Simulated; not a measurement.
# Li3As (P6_3/mmc):Li_i (4-fold void), thermodynamic levels from a 72-atom cell

Charge states of Li_i (4-fold void) in Li3As (P6_3/mmc), set against the band edges. Model: a cell of 72 host atoms with 1 Li put in.

Program: an electronic-structure code. Level of theory: place-levels on PBEsol runs: charge-transition levels and formation energies with image-charge correction and potential alignment at the atomic sites. Results are calculated unless marked as measured.

### 1. The starting structure

The cell holds 73 atoms: 55 Li and 18 As. Cell: a = 12.987 Å, b = 12.987 Å, c = 7.729 Å, α = 90.0°, β = 90.0°, γ = 120.0°. It derives from Li3As (space group P6_3/mmc). Nearest the centre at fractional (0.778, 0.748, 0.918): Li73 at 0.00 Å, Li68 at 1.83 Å, Li70 at 1.83 Å, As72 at 1.83 Å, Li66 at 1.83 Å, Li62 at 2.50 Å, Li65 at 2.88 Å, As71 at 3.15 Å.

Known beforehand: the electronic dielectric constant, (7.53, 7.53, 7.64), and the static one, (12.05, 12.05, 12.19), computed on the host (DFPT, PBEsol).

The cell's shortest repeat is 7.7 Å.

### 2. What was run first

A transition level is the Fermi level at which two charge states cost the same, so each charge needs its own total energy, at its own relaxed structure.

Each atom starts 0.05 Å or so off its site in a random direction. Forces are taken at one point at (¼, ¼, ¼). The cell holds 1 electron more than the neutral one, with a uniform background that keeps it neutral on the whole.

One state's input; the others differ in charge, spin, start and seed, and in occupations where the table says so.

The input, qm1.relax/input.yaml:

```yaml
crystal:
  lattice:
    - [12.98709763, -9.0e-08, 0.0]
    - [-6.49354874, 11.24715651, 0.0]
    - [0.0, 0.0, 7.72919094]
  atoms:
    - { symbol: Li, position: [0.0, 0.0, 0.25] }
    - { symbol: Li, position: [0.0, 0.0, 0.75] }
[... 15 atom lines left out ...]
    - { symbol: Li, position: [0.0, 0.66666667, 0.75] }
[... 3 atom lines left out ...]
    - { symbol: Li, position: [0.11111111, 0.88888889, 0.91536526] }
[... 13 atom lines left out ...]
    - { symbol: Li, position: [0.55555556, 0.44444444, 0.08463474] }
[... 1 atom line left out ...]
    - { symbol: Li, position: [0.44444444, 0.55555556, 0.91536526] }
[... 1 atom line left out ...]
    - { symbol: As, position: [0.55555556, 0.44444444, 0.75] }
[... 3 atom lines left out ...]
    - { symbol: Li, position: [0.55555556, 0.77777778, 0.08463474] }
[... 3 atom lines left out ...]
    - { symbol: As, position: [0.55555556, 0.77777778, 0.75] }
[... 10 atom lines left out ...]
    - { symbol: Li, position: [0.77777778, 0.55555556, 0.58463474] }
[... 2 atom lines left out ...]
    - { symbol: Li, position: [0.77777778, 0.55555556, 0.91536526] }
    - { symbol: As, position: [0.77777778, 0.55555556, 0.25] }
[... 1 atom line left out ...]
    - { symbol: Li, position: [0.66666667, 0.66666667, 0.25] }
    - { symbol: Li, position: [0.66666667, 0.66666667, 0.75] }
    - { symbol: Li, position: [0.77777778, 0.88888889, 0.58463474] }
    - { symbol: Li, position: [0.88888889, 0.77777778, 0.08463474] }
[... 1 atom line left out ...]
    - { symbol: Li, position: [0.77777778, 0.88888889, 0.91536526] }
    - { symbol: As, position: [0.77777778, 0.88888889, 0.25] }
    - { symbol: As, position: [0.88888889, 0.77777778, 0.75] }
    - { symbol: Li, position: [0.777778, 0.74798, 0.917608] }
  host:
    repeats: [3, 3, 1]
    atoms:
      - { symbol: Li, position: [0.0, 0.0, 0.25] }
      - { symbol: Li, position: [0.0, 0.0, 0.75] }
      # ... 6 more atoms of the perfect host
total_charge: -1
basis:
  ecutwfc: 420
  xc_grid: 2
hamiltonian:
  xc: pbesol
kpoints:
  mp_grid: { grid: [1, 1, 1], shift: [0.25, 0.25, 0.25] }
scf:
  occupations: { method: fixed }
  max_iter: 60
output:
  forces: true
  charged_corrections:
    epsilon: [7.53, 7.53, 7.64]
    static_epsilon: [12.05, 12.05, 12.19]
    defect_position: [0.777778, 0.74798, 0.917608]
relax:
  f_tol: 0.03
  max_steps: 80
  random_displacement: { amplitude: 0.05, seed: 2064 }
checkpoint:
  write: "../qm1.relax.run"
  compress: false
  write_wavefunctions: true
  write_every: 100000
```

On the command line:

```console
$ dft run input.yaml --threads 4 --pin off --max-ram 6594MiB --backend cpu --events-out ev --progress --plain --runs-dir out
```

The run of this state that the levels use, under PBEsol:

The input, qm1.point/input.yaml:

```yaml
crystal:
  checkpoint: "../qm1.relax.run"
  host: checkpoint
total_charge: -1
basis:
  ecutwfc: 420
  xc_grid: 2
hamiltonian:
  xc: pbesol
kpoints:
  mp_grid: { grid: [1, 1, 1], shift: [0.25, 0.25, 0.25] }
scf:
  occupations: { method: fixed }
  max_iter: 60
output:
  forces: true
  eigenvalues: true
  charged_corrections:
    epsilon: [7.53, 7.53, 7.64]
    static_epsilon: [12.05, 12.05, 12.19]
    defect_position: [0.777778, 0.74798, 0.917608]
  eigenstates: { localisation: true }
  populations: true
  band_densities: [{ bands: [v1, v1] }, { bands: [c1, c1] }]
  write_density: true
  write_potential: true
  volumetric_format: npy
checkpoint:
  read: "../qm1.relax.run"
  write: "../qm1.point.run"
  compress: false
  write_wavefunctions: false
  write_every: 100000
```

Relaxations under PBEsol at one point at (¼, ¼, ¼); times on 4 threads of Arm Neoverse V2, shared host:

```csv
charge,moment (μB),occupations,outcome,steps,largest displacement against the far atoms (Å),time
−1,0,fixed,converged,12,1.43,2.4 min
0,1,fixed,converged,12,1.45,5.2 min
+1,0,fixed,converged,9,1.36,1.9 min
```

Single points under PBEsol at one point at (¼, ¼, ¼); times on 4 threads of Arm Neoverse V2, shared host:

```csv
charge,moment (μB),occupations,outcome,time
−1,0,fixed,converged,16 s
0,1,fixed,converged,40 s
+1,0,fixed,converged,16 s
```

Distances (Å) from Li73 to the nearest atoms after relaxation with PBEsol:

```csv
charge,moment (μB),1.,2.,3.,4.,5.,6.
−1,0,Li 2.47,Li 2.49,Li 2.67,Li 2.67,Li 2.68,Li 2.68
0,1,Li 2.48,Li 2.48,Li 2.67,Li 2.68,Li 2.68,Li 2.68
+1,0,Li 2.42,Li 2.53,Li 2.64,Li 2.65,Li 2.65,Li 2.72
```

### 3. Placing the levels, PBEsol

A charged cell interacts with its images and the background, and its potential has another zero than the host's. place-levels removes the first by a point-charge model, screened by the static dielectric constant since the ions have relaxed around the charge, and the second by comparing potentials at atoms far from the defect.

The host is a run of the defect-free crystal in the same cutoffs, grids and k-points, so that basis and sampling errors cancel in part in the differences. The host is run in a cell of 8 atoms on a matching mesh. Its band edges are searched through the zone by a band path, so the gap is smaller than, or equal to, that on the mesh. Chemical potentials are energies per atom of Li (bcc), run with the same functional and cutoff.

The input, levels.point.yaml:

```yaml
host:
  run: host.point.run
states: [qm1.point.run, q0_M1.point.run, qp1.point.run]
geometry_from:
  qm1.point.run: qm1.relax.run
  q0_M1.point.run: q0_M1.relax.run
  qp1.point.run: qp1.relax.run
  host.point.run: host.relax.run
chemical_potentials:
  Li:
    energy: -202.99658
    dataset: "<sha256 of the dataset>"
```

On the command line:

```console
$ dft place-levels levels.point.yaml -- --threads 4 --pin off --max-ram 6594MiB
```

Numbers of over 12 decimals in the logs are rounded to 6 here.

Output:

```text
[... repeated set-up lines and file paths are left out, and long positions are rounded to six places ...]
(+1/0) 0.627 eV above the valence edge (+1.224 eV without the band-filling correction), in the conduction band
(0/-1) 0.630 eV above the valence edge (+1.488 eV without the band-filling correction), in the conduction band
formation energy of charge +1: -0.436 eV with the Fermi level at the valence edge
formation energy of charge 0: +0.191 eV with the Fermi level at the valence edge
formation energy of charge -1: +0.822 eV with the Fermi level at the valence edge
  edges by pbesol, gap 0.564 eV; the host is sampled to repeats of 15.11 Å
  the defect's cells are sampled to repeats of 15.11 Å, like sampling
  charge +1: -97856.2108 eV with its correction of +0.194 eV, at epsilon [12.05, 12.05, 12.19], aligned at sites: +0.0421 eV, mean over 54 atomic sites at or beyond 3.86 Å from the defect at [0.7778, 0.7480, 0.9176], with -0.002044 for the charge's moments [...]
  charge 0: +0.000 eV for its dipole among its images, +0.001 omitted
  charge -1: -97844.6531 eV with its correction of +0.051 eV, at epsilon [12.05, 12.05, 12.19], aligned at sites: +0.1008 eV, mean over 54 atomic sites at or beyond 3.86 Å from the defect at [0.7778, 0.7480, 0.9176], with -0.001100 for the charge's moments [...]
  of states[2] (qp1.point.run): how wide its charge is, is not read beside other atoms or cores, and a band state would take no correction. [...]
  of states[1] (q0_M1.point.run): a band-filling correction moves a carrier to the host's band edge, which changes its energy by -0.597 eV; its displacements don't fall off away from the defect: farther atoms stand 0.043 Å off the host's places. [...]
  of states[0] (qm1.point.run): how wide its charge is, is not read beside other atoms or cores, and a band state would take no correction. [...]
```

The job ended after 0.19 s (4 threads of Arm Neoverse V2, shared host).

Levels between the charges placed, in eV above the valence top:

```csv
,gap (eV),(+1/0),(0/−1)
PBEsol,0.56,0.63,0.63
```

Corrections by state:

```csv
charge,moment (μB),image terms and alignment (eV),band filling (eV),ε used,"over the lowest of its charge, as the program ranks them, band filling apart (eV)"
+1,0.0,0.194,-,"principal values (12.05, 12.05, 12.19)",0.000
0,1.0,0.000,-0.597,-,0.000
−1,0.0,0.051,-1.455,"principal values (12.05, 12.05, 12.19)",0.000
```

From the program's caveats on the states, each cut to its opening words:

- charge +1, −1: how wide its charge is, is not read beside other atoms or cores, and a band state would take no correction
- charge +1: its displacements don't fall off away from the defect: farther atoms stand 0.035 Å off the host's places
- charge 0 (1 μB): a band-filling correction moves a carrier to the host's band edge, which changes its energy by -0.597 eV
- charge 0 (1 μB): its displacements don't fall off away from the defect: farther atoms stand 0.043 Å off the host's places
- charge −1: a band-filling correction moves a carrier to the host's band edge, which changes its energy by -1.455 eV
- charge −1: its alignment with the host at atomic sites is doubtful: the mean over the far sites moves by -0.0677 eV from their farther parts to their nearer, more than [...]

The host's formation energy from the elements is -0.724 eV per atom; it sets how far the chemical potentials can move.

Formation energies (eV), As-rich (Δμ(As) = 0.00 eV, Δμ(Li) = -0.97 eV):

```csv
charge,Fermi level at the valence top,at the conduction bottom
+1,0.53,1.09
0,1.16,1.16
−1,1.79,1.22
```

Formation energies (eV), Li-rich (Δμ(Li) = 0.00 eV, Δμ(As) = -2.90 eV):

```csv
charge,Fermi level at the valence top,at the conduction bottom
+1,-0.44,0.13
0,0.19,0.19
−1,0.82,0.26
```

### 4. What a wrong or other choice does

In this try the input is made faulty on purpose, to show what that does.

A choice is tested by changing it alone.

levels.try0.yaml is levels.point.yaml with these lines changed:

```diff
+epsilon: 1.0001
+static_epsilon: 1.0001
```

On the command line:

```console
$ dft place-levels levels.try0.yaml -- --threads 4 --pin off --max-ram 6594MiB
```

Output:

```text
(+1/0) 0.094 eV above the valence edge, 0.470 eV under the conduction edge
[...]
formation energy of charge +1: +0.694 eV with the Fermi level at the valence edge
formation energy of charge 0: +0.789 eV with the Fermi level at the valence edge
formation energy of charge -1: +1.426 eV with the Fermi level at the valence edge
  edges by pbesol, gap 0.564 eV; the host is sampled to repeats of 15.11 Å
[... the lines on each state left out ...]
```

Wall time 0.19 s (4 threads of Arm Neoverse V2, shared host).

The change: no screening of the image charge.

Levels in eV above the valence top; the changed ones are not the defect's:

```csv
,gap (eV),(+1/0),(0/−1)
changed,0.56,0.09,0.64
as set up,0.56,0.63,0.63
```

The largest shift is 0.53 eV, band-filling terms included.

### 5. Results

```
gap of the host                                                          : 0.56 eV (PBEsol)
level (plus 1/0)                                                         : 0.63 eV above the valence top, past the conduction bottom (1.22 eV above the valence top without the band-filling term)
level (0/minus 1)                                                        : 0.63 eV above the valence top, past the conduction bottom (1.49 eV above the valence top without the band-filling term)
lowest of the charges placed, just above the valence top (0.02 eV)       : +1
lowest of the charges placed, just below the conduction bottom (0.02 eV) : +1
lowest formation energy at mid-gap of the charges run, As-rich           : 0.81 eV
lowest formation energy at mid-gap of the charges run, Li-rich           : -0.15 eV
```

**Reading.** Of the charges placed (−1, 0 and +1), +1 is the lowest from 0.02 eV above the valence top to 0.02 eV below the conduction bottom, a gap of 0.56 eV. Charges above +1 were not placed, so these runs say nothing of levels that involve them. States placed: +1 at 0 μB; 0 at 1 μB; −1 at 0 μB. Other spin states or structures, where not listed, weren't placed. The program finds carriers beyond a band edge of the host and adds a band-filling term at charge −1 (-1.45 eV) and 0 (-0.60 eV); steps to such a charge show no bound level, and a defect level inside a band would be read the same way. At charge −1, 0 and +1 the atom put in ends up to 1.4 Å from its starting place, so the name tells the start alone and the levels can join different sites. The program doubts the alignment of potentials for at least one state, a sign that the cell is small. Keep in mind: one k-point off the zone centre stands for the whole zone; the images are only 7.7 Å apart; PBEsol makes the gap too small and tends to spread out bound carriers.

[Logs are printed without paths, hosts, clocks, repeated set-up lines and the standing remarks that a program may print on its own settings, such as how far it seeks lower states.]

[Hosts, paths, dates, database ids (printed as entryN), source tags and the programs' standing remarks are cut or masked in the printed files.]

[Where a table of states has a column of steps, it counts the stored structures, which are thinned; the runs took as many ionic steps or more.]

[A defect's name tells the site on which it was built; relaxed atoms can leave that site.]

[For some hosts the program warned that the k-mesh of the response run may be too coarse for force constants and the static dielectric constant; such warnings are not shown here.]
